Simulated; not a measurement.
In doubt: masses and optical values from hybrid runs of this build are listed as unsure (in some of the runs), which bears on the screening that GW takes from such a start.

System: LaRhO3 (Pnma).

```yaml
crystal:
  lattice:
    - [5.70050, 0.00000, 0.00000]
    - [0.00000, 7.89680, 0.00000]
    - [0.00000, 0.00000, 5.52420]
  atoms:
    - { symbol: La, position: [0.44296, 0.25000, 0.51397] }
    - { symbol: La, position: [0.05704, 0.75000, 0.01397] }
    - { symbol: La, position: [0.94296, 0.25000, 0.98603] }
    - { symbol: La, position: [0.55704, 0.75000, 0.48603] }
    - { symbol: Rh, position: [0.00000, 0.00000, 0.50000] }
    - { symbol: Rh, position: [0.50000, 0.00000, 0.00000] }
    - { symbol: Rh, position: [0.50000, 0.50000, 0.00000] }
    - { symbol: Rh, position: [0.00000, 0.50000, 0.50000] }
    - { symbol: O, position: [0.20220, 0.04750, 0.80300] }
    - { symbol: O, position: [0.29780, 0.95250, 0.30300] }
    - { symbol: O, position: [0.70220, 0.45250, 0.69700] }
    - { symbol: O, position: [0.79780, 0.54750, 0.19700] }
    - { symbol: O, position: [0.79780, 0.95250, 0.19700] }
    - { symbol: O, position: [0.70220, 0.04750, 0.69700] }
    - { symbol: O, position: [0.29780, 0.54750, 0.30300] }
    - { symbol: O, position: [0.20220, 0.45250, 0.80300] }
    - { symbol: O, position: [0.02040, 0.25000, 0.40820] }
    - { symbol: O, position: [0.47960, 0.75000, 0.90820] }
    - { symbol: O, position: [0.52040, 0.25000, 0.09180] }
    - { symbol: O, position: [0.97960, 0.75000, 0.59180] }
```

The cell and positions come from the Crystallography Open Database and are kept as given unless a step says otherwise. Spin-orbit coupling is left out unless a run names it. PAW set soft_2, made with PBE.

Gaps computed with an electronic-structure code without a self-energy: HSE06 2.13 eV and PBE0 2.90 eV.

**Question.** What gap should G0W0 on HSE06 give (2×2×2 mesh, 434 empty bands, screening to 84 eV, default PAW files)?

About 2.35 eV: on its mesh the run moves the gap from 2.13 eV by +0.23 eV. Among the scalar-relativistic levels given, HSE06 is nearest (−0.22 eV). Bands and cutoff are finite, so the gap is not at the basis limit. The miss can reach some tenths of an eV and take either sign; the mesh is an error of its own. The 2×2×2 mesh is coarse for this cell (its supercell is 11 Å along the shortest edge). The RPA ε∞ on it, from the HSE06 start, is 5.16, 5.18 and 5.25; such meshes misread the long-range screening, most where the gap is narrow. Empty 4f levels lie among the conduction bands. Their place in the start is unsure; it enters the screening, and the edge itself where they lie low. The runs have no spin polarisation. For a closed low-spin shell that is the natural state; where a d or f shell is open it is a constraint, and the gap is then not the crystal's own. With d states at the gap, one-shot GW leans hard on its start. The many-body steps are scalar-relativistic: spin-orbit coupling is not in them.

Wall times of the underlying runs (LaRhO3, 20 atoms, cutoff 420 eV), all on 1 × NVIDIA GB200 (shared by up to 2 runs) with 24 threads of Arm Neoverse V2, shared host:

| run | level | k-mesh | empty bands | screening cutoff | frequencies | wall time |
| --- | --- | --- | --- | --- | --- | --- |
| SCF and bands | HSE06 | 4×2×4 | – | – | – | 26 s |
| G0W0 | HSE06 | 2×2×2 | 434 | 84 eV | contour deformation | 30 s |
| SCF and bands | PBE0 | 4×2×4 | – | – | – | 31 s |

[Paths, hosts, dates, memory and timing lines, banners, echoed tables and standing remarks are left out of the program output.]

[Logs are printed without paths, hosts, clocks, repeated set-up lines and the standing remarks that a program may print on its own settings, such as how far it seeks lower states.]

[Runs of the session that timed out or met a known fault of the program may be left out.]

[Cells called generated may have been cut or substituted from an entry of the Crystallography Open Database or the Materials Project.]

[Hosts, paths, dates, database ids (printed as entryN), source tags and the programs' standing remarks are cut or masked in the printed files.]
